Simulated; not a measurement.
# Ti_Mg (+1) in a 72-atom cell of MgF2 (P4_2/mnm), part 2 of 2

Wanted: the geometry of Ti_Mg at charge +1 in MgF2 (P4_2/mnm), and the states that it brings. We take a cell of 72 host atoms with 1 Mg taken out and 1 Ti put in.

Plane-wave PAW DFT, PBEsol; relaxation and single points of a defect supercell at fixed charge in a uniform background.

So far: Set-up; Relaxing the atoms, PBEsol.

## 3. Levels and charges at this geometry

Level of this step: plane-wave PAW DFT, PBEsol; single point of a charged defect supercell on the structure relaxed with PBEsol; PAW set soft_1.

The relaxed structure is kept and the sampling changed to a 2×2×2 shifted mesh. This run also reports how far each state near the gap is spread, and the spin density at the nuclei.

The sampling is now a 2×2×2 shifted mesh.

Contents of qp1_M1.point/input.yaml:

```yaml
crystal:
  checkpoint: "../qp1_M1.relax.run"
  host: checkpoint
total_charge: 1
basis:
  ecutwfc: 420
  xc_grid: 2
hamiltonian:
  xc: pbesol
  pseudopotentials: { kind: paw, paw: { folder: soft_1 }, xc_functional: pbe }
kpoints:
  mp_grid: { grid: [2, 2, 2], shift: [0.5, 0.5, 0.5] }
magnetization:
  spin_polarized: true
  initial_magnetization: 1
  spin_locking: { lock_magnetization: hard }
scf:
  occupations: { method: fermi_dirac, width: 0.01 }
  max_iter: 80
output:
  forces: true
  eigenvalues: true
  charged_corrections:
    epsilon: [2.03, 2.03, 2.06]
    static_epsilon: [5.73, 5.73, 4.84]
    defect_position: [0.5, 0.5, 0.666667]
  eigenstates: { localisation: true }
  populations: true
  efg: {}
checkpoint:
  read: "../qp1_M1.relax.run"
  write: "../qp1_M1.point.run"
  compress: false
  write_wavefunctions: false
  write_every: 100000
```

The run is started by

```sh
$ dft run input.yaml --threads 4 --pin off --max-ram 15073MiB --backend cpu --events-out ev --progress --plain --runs-dir out
```

Numbers of over 12 decimals in the logs are rounded to 6 here.

The program printed:

```text
[...]
crystal.checkpoint: the structure is that of <dir>, a `relax` run, at its step 4: its result, under pbesol at a charge of 1 e; 72 atoms read, 1 with a starting moment; crystal.structure_sha256 for this input is
[...]
Crystal: 72 atoms, lattice volume = 791.292 Å³
Basis set: ecut = 420 eV, 15483 PW (Γ), exchange–correlation on 128×128×128 points (8 copies of the dense FFT grid, shifted against one another)
Bands: 361, of which v1, the nominal top of the filled ones, is band 289 counted from 1 (288 counted from 0)
Symmetry: 1 space group operations
[...]
k-points: 4 of 8 (time reversal used)
[...]
Stability of the state it starts from, as read at its close in the collinear treatment: not read negative (Ritz values of 1 − χ₀K, real part plus size of imaginary part, from 1.0 to 1.2, by its mixing steps under no symmetry); [...]
Starting moments: Σ|m| = 1 μB on 1 of 72 sites; this step starts from the density that it was given
[...]
iter 1 solved again at ethr=2.23e-8 eV; its pass at ethr=3.10e-3 eV (dr2=1.29e-4 eV) is discarded
[...]
SCF iter   4: F=-84997.732549 eV  HF=-84997.732549 eV  |F-HF|=6.84e-10  |Δ(HF+E_count)|=   1.84e-8  Δρ=7.00e-7 (↑7.00e-7 ↓2.58e-7)  dr2=2.30e-9  dr2_m=9.06e-10  M=1.000 μB ∫|m|=1.092 μB  ethr=3.86e-12  ⟨swp⟩=3.0  Hψ=6028  notcnv=0
SCF 1 converged in 4 iterations: F = -84997.732549 eV  dr2 = 2.30e-9
[...]
SCF converged after 4 iterations
Magnetization: 1.0000 μB (289.0000 up, 288.0000 down)
Absolute magnetization: 1.0852 μB (∫|ρ↑−ρ↓|, with the PAW one-centre terms)
[...]
Per-site moments (μB) at R_I (Å): [(4.587508067858866e-7, 0.820088), (6.31380267285103e-8, 0.817651), (2.6682971600263175e-5, 0.818278), [... 69 left out ...]
Free energy (F): -84997.732549 eV
[...]
Internal energy: -84997.732549 eV  (E = F + TS)
E sigma→0 (E₀):  -84997.732549 eV
Entropy (-TS):   -0.000000 eV (-0.000 meV/atom)
Fermi energy:    6.857419 (↑ 6.857419, ↓ 4.918464) eV
[...]
--- Forces (eV/Å), atoms counted from 1 ---
  atom   1  Mg    -0.00013117    -0.00092456    -0.00022922
  atom   2  Mg     0.00074505     0.00011614    -0.00001412
  [... 12 atoms left out ...]
  atom  15  F      0.01083384     0.01045347    -0.00051433
  [... 12 atoms left out ...]
  atom  28  F     -0.00034588    -0.00029045     0.01385311
  [... 4 atoms left out ...]
  atom  33  F     -0.00173424     0.00400573     0.00001669
  atom  34  F      0.00031212     0.00055963    -0.01375433
  [... 13 atoms left out ...]
  atom  48  F     -0.00017500    -0.00048062     0.01441459
  [... 5 atoms left out ...]
  atom  54  F     -0.00062144     0.00114086    -0.01399388
  [... 1 atom left out ...]
  atom  56  Mg     0.00000371    -0.00072377    -0.00191998
  [... 5 atoms left out ...]
  atom  62  Mg    -0.00034533    -0.00030280     0.00419724
  [... 5 atoms left out ...]
  atom  68  Ti     0.00010685     0.00106169    -0.00057172
  [... 2 atoms left out ...]
  atom  71  F     -0.01181767    -0.01115267     0.00175893
  [... 1 atom left out ...]
  max |Σ_I F_I| component: 1.40e-5 eV/Å
--- PAW observables at the nuclei: V_zz in 10²¹ V/m², potentials from the cell's mean, atoms counted from 1 ---
  [... 28 lines on atoms farther from the defect left out ...]
  atom  15  F  V_zz =    -4.992544   η = 0.8876   by run symmetry: allowed
            electrostatic potential = -734.473852 V   contact ρ = 3115.603514 e/Å³   contact ρ_s (e/Å³): all electrons -0.016163, valence -0.035089
  [... 24 lines on atoms farther from the defect left out ...]
  atom  28  F  V_zz =    -4.465853   η = 0.9995   by run symmetry: allowed
[...]
atom  33  F  V_zz =    -4.722702   η = 0.3277   by run symmetry: allowed
[...]
atom  34  F  V_zz =    -4.465952   η = 0.9994   by run symmetry: allowed
[...]
atom  48  F  V_zz =    -4.465243   η = 0.9990   by run symmetry: allowed
[...]
atom  54  F  V_zz =    -4.465475   η = 0.9992   by run symmetry: allowed
[...]
atom  56  Mg V_zz =    +0.747593   η = 0.2742   by run symmetry: allowed
[...]
atom  62  Mg V_zz =    +0.748042   η = 0.2745   by run symmetry: allowed
[...]
atom  68  Ti V_zz =    +6.753852   η = 0.2125   by run symmetry: allowed
[...]
atom  71  F  V_zz =    -4.994285   η = 0.8872   by run symmetry: allowed
[...]
F Makov-Payne    = n/a  (the rows are of the electrons' constant alone; dft place-levels tells what screens the charge)
[...]
--- Band table (eV; the first three rows and the last of 8) ---
[...]
[... further k-points left out ...]
--- Löwdin populations: 72 sites ---
  site symbol       q [e]    m [muB]
     0     Mg      8.3421     0.0000
     1     Mg      8.3414     0.0000
  [... 12 atoms left out ...]
    14      F      7.5884    -0.0098
  [... 12 atoms left out ...]
    27      F      7.6256     0.0072
  [... 4 atoms left out ...]
    32      F      7.7736     0.0003
    33      F      7.6256     0.0072
  [... 13 atoms left out ...]
    47      F      7.6256     0.0072
  [... 5 atoms left out ...]
    53      F      7.6257     0.0072
  [... 1 atom left out ...]
    55     Mg      8.3417     0.0026
  [... 5 atoms left out ...]
    61     Mg      8.3417     0.0026
  [... 5 atoms left out ...]
    67     Ti     10.5472     0.9753
  [... 2 atoms left out ...]
    70      F      7.5885    -0.0098
  [... 1 atom left out ...]
  spilling = 0.004147 (of n_electrons = 577.000000)
```

The job ended after 3 min (4 threads of Arm Neoverse V2, shared host; peak memory 5.4 GiB).

Under PBEsol at a 2×2×2 shifted mesh the largest force component on this structure is 0.01 eV/Å.

States next to the filling edge at the first k-point, on the run's own zero (eigenstates.tsv). The participation number counts the atoms that a state is spread over, of 72; bands count from 0.

```
spin  band  energy (eV)  occupation  participation  largest share on  share
down   282        2.010        1.00           33.3               F24   0.05
down   283        2.015        1.00           26.9               F33   0.06
down   284        2.079        1.00           34.4               F17   0.05
down   285        2.084        1.00           23.8               F11   0.07
down   286        2.115        1.00           21.4               F21   0.06
down   287        2.290        1.00           37.4               F24   0.04
down   288        7.545        0.00            1.5              Ti68   0.81
down   289        7.639        0.00            1.5              Ti68   0.82
down   290        8.546        0.00            1.5              Ti68   0.81
down   291        9.605        0.00            1.9              Ti68   0.71
down   292        9.780        0.00            1.7              Ti68   0.76
  up   283        2.015        1.00           26.9               F33   0.06
  up   284        2.079        1.00           34.5               F17   0.05
  up   285        2.084        1.00           23.8               F11   0.07
  up   286        2.114        1.00           21.4               F21   0.06
  up   287        2.290        1.00           37.4               F24   0.04
  up   288        6.696        1.00            1.5              Ti68   0.82
  up   289        7.019        0.00            1.5              Ti68   0.81
  up   290        7.114        0.00            1.5              Ti68   0.82
  up   291        9.100        0.00            1.8              Ti68   0.74
  up   292        9.419        0.00            1.7              Ti68   0.76
  up   293        9.857        0.00           70.3               F15   0.02
```

Under PBEsol at the first k-point of a 2×2×2 shifted mesh, the highest filled state is spin up, spread over 1 of 72 atoms, and the lowest empty one, 0.32 eV above it, is spin up, spread over 2 of 72 atoms.

Valence electrons by atom (Löwdin), nearest atoms first, with the excess over far atoms of the same element, which can also hold differences between inequivalent host sites (the log counts sites from 0):

```
atom  distance from the centre (Å)  electrons  excess
Ti68                          0.01     10.547       -
 F71                          1.93      7.588  -0.186
 F15                          1.94      7.588  -0.186
 F28                          1.99      7.626  -0.149
 F34                          1.99      7.626  -0.149
 F48                          2.00      7.626  -0.149
 F54                          2.00      7.626  -0.149
Mg62                          3.11      8.342   0.000
```

The largest moments in the atoms' spheres: Ti68 0.68, F15 -0.01, F71 -0.01, F34 0.01, F48 0.01, F54 0.01 μB.

Isotropic hyperfine couplings from the contact spin densities (Fermi contact term with core polarisation, no dipolar part), the largest:

```
atom  isotope  distance from the centre (Å)  contact spin density (e/Å³)  A (MHz)
Ti68     47Ti                          0.01                       -0.704     26.3
 F54      19F                          2.00                      -0.0235    -14.6
 F48      19F                          2.00                      -0.0235    -14.6
 F28      19F                          1.99                      -0.0235    -14.6
 F34      19F                          1.99                      -0.0235    -14.6
 F15      19F                          1.94                      -0.0162    -10.1
 F71      19F                          1.93                      -0.0161    -10.1
Mg62     25Mg                          3.11                       0.0472     -1.9
Mg56     25Mg                          3.11                       0.0472     -1.9
 F22      19F                          4.77                      0.00300      1.9
```

From the caveats of place-levels on the PBEsol run of this state at a 2×2×2 shifted mesh, each cut to its opening words:

- charge +1 (1 μB): its alignment with the host at atomic sites is doubtful: the mean over the far sites moves by +0.0663 eV from their farther parts to their nearer, more than [...]
- charge +1 (1 μB): its displacements don't fall off away from the defect: farther atoms stand 0.014 Å off the host's places
- charge +1 (1 μB): flagged: stability check not made

## 4. Outcome

```yaml
charge: +1
total_moment: 1.00 μB, locked in the input
energy_gained_in_the_first_finished_relaxation_of_this_state_as_set_up: 1.24 eV, from the randomly displaced start
largest_displacement_from_the_ideal_sites: 0.07 Å
neighbours_of_ti68: F 1.93, F 1.93, F 1.99, F 1.99, F 1.99, F 1.99 Å
correction_by_place_levels_image_charge_and_alignment_pbesol: 0.52 eV
move_of_ti68_off_its_site: 0.00 Å
highest_filled_state_at_the_first_k_point: spin up, spread over 1 of 72 atoms
lowest_empty_state_at_the_first_k_point: 0.32 eV above it, spin up, spread over 2 of 72 atoms
largest_moment_in_an_atom_s_sphere: 0.68 μB on Ti68
largest_contact_hyperfine_coupling: 26 MHz (47Ti, Ti68)
```

At charge +1 the cell relaxes by 1.24 eV from its start (a figure that depends in part on that start) in its first finished relaxation; after the last one (PBEsol) atoms stand up to 0.07 Å from the ideal sites; at the first k-point the highest filled state is spread over 1 of 72 atoms and the lowest empty one lies 0.32 eV above it. place-levels (PBEsol) holds charge +1 at 1 μB, and puts (+2/+1) at 2.40 eV and (+1/0) at 5.23 eV above the valence top, with a gap of 6.89 eV. The energy fell by 1.243 eV from the randomly displaced start; against the sites as typed, Mg13 ends farthest off, by 0.07 Å, once the mean shift is taken out. Against a neutral run at the same places, place-levels reads the difference in charge as narrow (1.02 Å where it is widest against the cell, wide from 1.59 Å); the carrier so read can be that of either run. What this leaves open: PBEsol makes the gap too small and tends to spread out bound carriers.

[Logs are printed without paths, hosts, clocks, repeated set-up lines and the standing remarks that a program may print on its own settings, such as how far it seeks lower states.]

[Hosts, paths, dates, database ids (printed as entryN), source tags and the programs' standing remarks are cut or masked in the printed files.]

[A defect's name tells the site on which it was built; relaxed atoms can leave that site.]

[For some hosts the program warned that the k-mesh of the response run may be too coarse for force constants and the static dielectric constant; such warnings are not shown here.]
